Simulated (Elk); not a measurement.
**Does KCoF3 carry moments in Elk?**

Wanted: the moments of KCoF3 and the energy gained by spin polarisation.

Program: Elk 11.2.3 (patched build). Level of theory: PBE with U = 3.50 eV on Co d; all-electron APW+lo, Dirac cores, scalar-relativistic bands. Results are calculated unless marked as measured.

### 1. Set-up

The structure is cubic, space group Pm-3m (No. 221). The conventional cell has a = 4.071 Å, b = 4.071 Å, c = 4.071 Å, α = 90.00°, β = 90.00°, γ = 90.00°. Nearest to K lie 12 F at 2.88 Å. Nearest to Co lie 6 F at 2.04 Å. F has 2 Co at 2.04 Å and 4 K at 2.88 Å nearest. Farther neighbours and most contacts between anions are not listed.

### 2. Order 1, typed as ferro +

Parallel moments need no larger cell; this start tests for a ferromagnetic state only. A Hubbard term is added for the open shell, at a value in common use.

The last three numbers of an atom's line are a seed field in its sphere. It points against the wanted moment and shrinks by the factor reducebf each loop.

elk.in

```
tasks
  0
  33
  73

xctype
  20

rgkmax
  7.0

nempty
  12

swidth
  0.001837

reducebf
  0.6

epsengy
  1e-05

maxscl
  100

lmaxi
  3

lmaxo
  10

lmaxapw
  10

spinpol
  .true.

sppath
  './'

avec
  7.69307505335 0.00000000000 0.00000000000
  0.00000000000 7.69307505335 0.00000000000
  0.00000000000 0.00000000000 7.69307505335

atoms
  3
  'K.in'
  1
  0.0000000000 0.0000000000 0.0000000000   0.000000 0.000000 0.000000
  'Co.in'
  1
  0.5000000000 0.5000000000 0.5000000000   0.000000 0.000000 -0.300000
  'F.in'
  3
  0.0000000000 0.5000000000 0.5000000000   0.000000 0.000000 0.000000
  0.5000000000 0.0000000000 0.5000000000   0.000000 0.000000 0.000000
  0.5000000000 0.5000000000 0.0000000000   0.000000 0.000000 0.000000

ngridk
  6 6 6

dft+u
  1 1
  2 2 0.128623 0.000000

plot3d
  0 0 0
  1 0 0
  0 1 0
  0 0 1
  21 21 21
```

Launch:

```sh
OMP_NUM_THREADS=4 elk
```

Numbers of over 12 decimals in the logs are rounded to 6 here.

Log:

```text
Warning(gndstate): core states of species 2 leak from the muffin-tin :   0.2484643913E-02

--- INFO.OUT ---
┌─────────────────────────┐
│ Elk code version 11.2.3 │
└─────────────────────────┘

All units are atomic (Hartree, Bohr, etc.)

┌─────────────────────────────────────────────────┐
│ Ground-state run starting from atomic densities │
└─────────────────────────────────────────────────┘

Lattice vectors :
   7.693075053       0.000000000       0.000000000
   0.000000000       7.693075053       0.000000000
   0.000000000       0.000000000       7.693075053

Reciprocal lattice vectors :
  0.8167326152       0.000000000       0.000000000
   0.000000000      0.8167326152       0.000000000
   0.000000000       0.000000000      0.8167326152

Unit cell volume      :    455.3023672
Brillouin zone volume :   0.5448032590

Muffin-tin inner radius fraction :   0.1000000000E-01

Nuclei treated as point charges

Species : 1 (K)
 parameters loaded from : K.in
 name : potassium
 nuclear charge    :   -19.00000000
 electronic charge :    19.00000000
 atomic mass :    71271.84090
 muffin-tin radius :    2.400000000
 number of radial points in muffin-tin :    993
 inner part over the whole radius :   0.9891652203E-02
 number on inner part of muffin-tin    :    697
 approximate nuclear radius :   0.6514746337E-04
 number of mesh points to nuclear radius :    319
 atomic positions (lattice), magnetic fields (Cartesian) :
  1 :   0.00000000  0.00000000  0.00000000    0.00000000  0.00000000  0.00000000

Species : 2 (Co)
 parameters loaded from : Co.in
 name : cobalt
 nuclear charge    :   -27.00000000
 electronic charge :    27.00000000
 atomic mass :    107428.6517
 muffin-tin radius :    2.070838651
 number of radial points in muffin-tin :    993
 inner part over the whole radius :   0.9963265420E-02
 number on inner part of muffin-tin    :    698
 approximate nuclear radius :   0.7243775530E-04
 number of mesh points to nuclear radius :    336
 atomic positions (lattice), magnetic fields (Cartesian) :
  1 :   0.50000000  0.50000000  0.50000000    0.00000000  0.00000000 -0.30000000

Species : 3 (F)
 parameters loaded from : F.in
 name : fluorine
 nuclear charge    :   -9.000000000
 electronic charge :    9.000000000
 atomic mass :    34631.97045
 muffin-tin radius :    1.725698876
 number of radial points in muffin-tin :    593
 inner part over the whole radius :   0.9906494023E-02
 number on inner part of muffin-tin    :    408
 approximate nuclear radius :   0.5278478738E-04
 number of mesh points to nuclear radius :    176
 atomic positions (lattice), magnetic fields (Cartesian) :
  1 :   0.00000000  0.50000000  0.50000000    0.00000000  0.00000000  0.00000000
  2 :   0.50000000  0.00000000  0.50000000    0.00000000  0.00000000  0.00000000
  3 :   0.50000000  0.50000000  0.00000000    0.00000000  0.00000000  0.00000000

Total number of atoms per unit cell :    5
Total muffin-tin volume :    159.6855262
 ratio of muffin-tin to unit cell volume :   0.3507241292

Spin treatment :
 spin-polarised
 global magnetic field (Cartesian) :    0.000000000       0.000000000       0.000000000
 collinear magnetisation in z-direction

Number of Bravais lattice symmetries :   48
Number of crystal symmetries         :   48
Crystal has inversion symmetry
Real symmetric eigensolver will be used

k-point grid :      6     6     6
k-point offset :    0.000000000       0.000000000       0.000000000
k-point set is reduced with full crystal symmetry group
Total number of k-points :       20

Muffin-tin radius times maximum |G+k| :    7.000000000
 using average radius
Maximum |G+k| for APW functions       :    3.627719195
Maximum (1/2)|G+k|²                   :    6.580173279
Maximum |G| for potential and density :    12.00000000
Constant for pseudocharge density :    7
 order of it for each species :   14  14  14
 order of it for pair densities of each species (exact exchange by exxq0 0: 18) :   14  11   7
Radial integration step length :    1

G-vector grid sizes :     30    30    30
Number of G-vectors :    13205

Maximum angular momentum used for
 APW functions            :   10
 outer part of muffin-tin :   10
 inner part of muffin-tin :    3

Total nuclear charge    :   -73.00000000
Total core charge       :    28.00000000
Total valence charge    :    45.00000000
Total excess charge     :    0.000000000
Total electronic charge :    73.00000000

Effective Wigner radius, rₛ :    1.141903699

Number of empty states         :     60
Total number of valence states :    166
Total number of core states    :     28

Third-order local-orbitals added for an l without core states : T
Total number of local-orbitals :     63

Exchange-correlation functional :     20     0     0
 Perdew-Burke-Ernzerhof, Phys. Rev. Lett. 77, 3865 (1996)
 gradient requirement :    1
 generalised gradient approximation (GGA)

DFT+U calculation
 fully localised limit (FLL)
 see Phys. Rev. B 52, R5467 (1995)
 species : 2 (Co), l = 2, U =   0.12862300, J =   0.00000000

Smearing type :    3
 Fermi-Dirac
Smearing width :   0.1837000000E-02
Effective electronic temperature (K) :    580.0787206

Mixing type :    3
 Broyden mixing, J. Phys. A: Math. Gen. 17, L317 (1984)

Kohn-Sham potential initialised from atomic data

┌──────────────────────────────┐
│ Self-consistent loop started │
└──────────────────────────────┘

┌─────────────────┐
│ Loop number : 1 │
└─────────────────┘

Energies :
 Fermi                       :     0.13570347528853E-01
 sum of occupied eigenvalues :     -1314.5145828979
 electron kinetic            :      2323.3145782657
 core electron kinetic       :      2074.1804776862
 Coulomb                     :     -4494.3991841400
 Coulomb potential           :     -3465.0020709732
 nuclear-nuclear             :     -365.62399355826
 electron-nuclear            :     -4803.2570103303
 Hartree                     :      674.48181974858
 Madelung                    :     -2761.8981486534
 xc potential                :     -172.66957249400
 xc effective B-field        :    -0.181648
 external B-field            :      0.000000
 exchange                    :     -121.98053298995
 correlation                 :     -2.937842
 DFT+U                       :     0.358754
 electron entropic           :    -0.17940658456028E-02
 total energy                :     -2295.6460207971
 (external B-field energy excluded from total)

Density of states at Fermi energy :    164.4490451
 (states/Hartree/unit cell)

Estimated indirect band gap :   0.2198137927E-02
 from k-point 9 to k-point 13
Estimated direct band gap   :   0.2475397685E-02
 at k-point 7

Charges :
 core                        :    28.00000000
 valence                     :    45.00000000
[...]
total in muffin-tins        :    2.943797391
 total moment                :    3.000000615

┌─────────────────┐
│ Loop number : 2 │
└─────────────────┘

Energies :
 Fermi                       :     0.22907952864479E-02
 sum of occupied eigenvalues :     -1314.6999095283
 electron kinetic            :      2318.0350972606
 core electron kinetic       :      2071.1392554430
 Coulomb                     :     -4494.7331580421
 Coulomb potential           :     -3464.7246282121
 nuclear-nuclear             :     -365.62399355826
 electron-nuclear            :     -4804.2015130451
 Hartree                     :      675.09234856128
 Madelung                    :     -2762.3708439361
 xc potential                :     -167.82487200974
 xc effective B-field        :    -0.189933
 external B-field            :      0.000000
 exchange                    :     -122.02386910688
 correlation                 :     -2.937623
 DFT+U                       :     0.363446
 electron entropic           :    -0.17158441229007E-02
 total energy                :     -2301.2978226381
 (external B-field energy excluded from total)

Density of states at Fermi energy :    158.7913719
 (states/Hartree/unit cell)

Estimated indirect band gap :   0.2184391303E-02
 from k-point 9 to k-point 13
Estimated direct band gap   :   0.2457512075E-02
 at k-point 7

Charges :
 core                        :    28.00000000
 valence                     :    45.00000000
 interstitial                :    4.312009040
 muffin-tins (core leakage)
  species : 1 (K)
   atom 1                    :    17.53565037     ( -0.1024044156E-06)
  species : 2 (Co)
   atom 1                    :    25.00288585     (  0.2468337320E-02)
  species : 3 (F)
   atom 1                    :    8.716484913     ( -0.2825514911E-06)
   atom 2                    :    8.716484913     ( -0.2825514911E-06)
   atom 3                    :    8.716484913     ( -0.2825514911E-06)
 total in muffin-tins        :    68.68799096
 total calculated charge     :    72.99753776
 total charge                :    73.00000000
 error                       :   0.2462243345E-02

Moments :
 interstitial                :   0.4158322238E-01
 muffin-tins
  species : 1 (K)
   atom 1                    :  -0.5390811282E-03
  species : 2 (Co)
   atom 1                    :    2.809371529
  species : 3 (F)
   atom 1                    :   0.4986163551E-01
   atom 2                    :   0.4986163551E-01
   atom 3                    :   0.4986163551E-01
 total in muffin-tins        :    2.958417354
 total moment                :    3.000000576

RMS change in Kohn-Sham potential (target) :    2.255518156     (  0.1000000000E-05)
Absolute change in total energy (target)   :    5.651801841     (  0.1000000000E-04)

[... loops 3 to 17 left out ...]

┌──────────────────┐
│ Loop number : 18 │
└──────────────────┘

Energies :
 Fermi                       :     0.111064
 sum of occupied eigenvalues :     -1305.0049239342
 electron kinetic            :      2319.7560829595
 core electron kinetic       :      2073.7970755259
 Coulomb                     :     -4491.0039454079
 Coulomb potential           :     -3463.6306139228
 nuclear-nuclear             :     -365.62399355826
 electron-nuclear            :     -4797.7207003456
 Hartree                     :      672.34074849588
 Madelung                    :     -2759.1886384465
 xc potential                :     -160.94952554503
 xc effective B-field        :    -0.180867
 external B-field            :      0.000000
 exchange                    :     -121.52314419568
 correlation                 :     -2.938580
 DFT+U                       :     0.367408
 electron entropic           :    -0.15796091040560E-02
 total energy                :     -2295.3437590092
 (external B-field energy excluded from total)

Density of states at Fermi energy :    145.3720036
 (states/Hartree/unit cell)

Estimated indirect band gap :   0.2015878149E-02
 from k-point 10 to k-point 13
Estimated direct band gap   :   0.2367772243E-02
 at k-point 7

Charges :
 core                        :    28.00000000
 valence                     :    45.00000000
 interstitial                :    4.643680512
 muffin-tins (core leakage)
  species : 1 (K)
   atom 1                    :    17.60547577     ( -0.1015678208E-06)
  species : 2 (Co)
   atom 1                    :    25.12105168     (  0.2484643672E-02)
  species : 3 (F)
   atom 1                    :    8.543264012     ( -0.2825101535E-06)
   atom 2                    :    8.543264012     ( -0.2825101535E-06)
   atom 3                    :    8.543264012     ( -0.2825101535E-06)
 total in muffin-tins        :    68.35631949
 total calculated charge     :    72.99752069
 total charge                :    73.00000000
 error                       :   0.2479312686E-02

Moments :
 interstitial                :   0.3929502213E-01
 muffin-tins
  species : 1 (K)
   atom 1                    :  -0.8194024224E-03
  species : 2 (Co)
   atom 1                    :    2.740124613
  species : 3 (F)
   atom 1                    :   0.7380016927E-01
   atom 2                    :   0.7380016927E-01
   atom 3                    :   0.7380016927E-01
 total in muffin-tins        :    2.960705719
 total moment                :    3.000000741

RMS change in Kohn-Sham potential (target) :   0.2159290470E-06 (  0.1000000000E-05)
Absolute change in total energy (target)   :   0.1270409484E-06 (  0.1000000000E-04)

Convergence targets achieved

┌──────────────────┐
│ Loop number : 19 │
└──────────────────┘

Energies :
 Fermi                       :     0.111064
 sum of occupied eigenvalues :     -1305.0049202460
 electron kinetic            :      2319.7560822106
 core electron kinetic       :      2073.7970768459
 Coulomb                     :     -4491.0039421502
 Coulomb potential           :     -3463.6306130452
 nuclear-nuclear             :     -365.62399355826
 electron-nuclear            :     -4797.7206947969
 Hartree                     :      672.34074620497
 Madelung                    :     -2759.1886356276
 xc potential                :     -160.94952224098
 xc effective B-field        :    -0.180867
 external B-field            :      0.000000
 exchange                    :     -121.52314420064
 correlation                 :     -2.938580
 DFT+U                       :     0.367408
 electron entropic           :    -0.15796071243229E-02
 total energy                :     -2295.3437564914
 (external B-field energy excluded from total)

Density of states at Fermi energy :    145.3718003
 (states/Hartree/unit cell)

Estimated indirect band gap :   0.2015879053E-02
 from k-point 10 to k-point 13
Estimated direct band gap   :   0.2367775701E-02
 at k-point 7

Charges :
 core                        :    28.00000000
 valence                     :    45.00000000
 interstitial                :    4.643680356
 muffin-tins (core leakage)
  species : 1 (K)
   atom 1                    :    17.60547579     ( -0.1015683324E-06)
  species : 2 (Co)
   atom 1                    :    25.12105162     (  0.2484643913E-02)
  species : 3 (F)
   atom 1                    :    8.543264077     ( -0.2825106034E-06)
   atom 2                    :    8.543264077     ( -0.2825106034E-06)
   atom 3                    :    8.543264077     ( -0.2825106034E-06)
 total in muffin-tins        :    68.35631964
 total calculated charge     :    72.99752069
 total charge                :    73.00000000
 error                       :   0.2479312924E-02

Moments :
 interstitial                :   0.3929303457E-01
 muffin-tins
  species : 1 (K)
   atom 1                    :  -0.8194843377E-03
  species : 2 (Co)
   atom 1                    :    2.740124669
  species : 3 (F)
   atom 1                    :   0.7380084052E-01
   atom 2                    :   0.7380084052E-01
   atom 3                    :   0.7380084052E-01
 total in muffin-tins        :    2.960707706
 total moment                :    3.000000741

┌──────────────────────────────┐
│ Self-consistent loop stopped │
└──────────────────────────────┘

Warning : core states of species 2 leak from the muffin-tin :   0.2484643913E-02

Wrote STATE.OUT
```

It took 17 min on 4 threads of Intel Xeon at 2.50GHz (Skylake/Cascade Lake), shared host; peak memory 0.65 GiB; 59 min of CPU time.

Spin moment in the muffin-tin sphere by atom:

| atom | spin moment in the muffin-tin sphere (μB) |
| --- | --- |
| K1 | 0.00 |
| Co2 | 2.74 |
| F3 | 0.07 |
| F4 | 0.07 |
| F5 | 0.07 |

This step gave:

* density of states at the Fermi level: 5.342 states/eV/cell
* moment between the spheres: 0.03929 μB
* magnetization: 3.000 μB
* final state: ferromagnetic

After 19 cycles the largest moment stands at 2.74 μB.

[end of part 1 of 2]

[Logs and program files are shortened in this print: banners, set-up blocks, solver, clock and traceback lines can be left out without a mark of their own.]

[Logs are printed without paths, hosts, clocks, repeated set-up lines and the standing remarks that a program may print on its own settings, such as how far it seeks lower states.]

[Hosts, paths, dates, database ids (printed as entryN), source tags and the programs' standing remarks are cut or masked in the printed files.]

[Where a cell is said to come from a database of computed structures, the database is the Materials Project.]
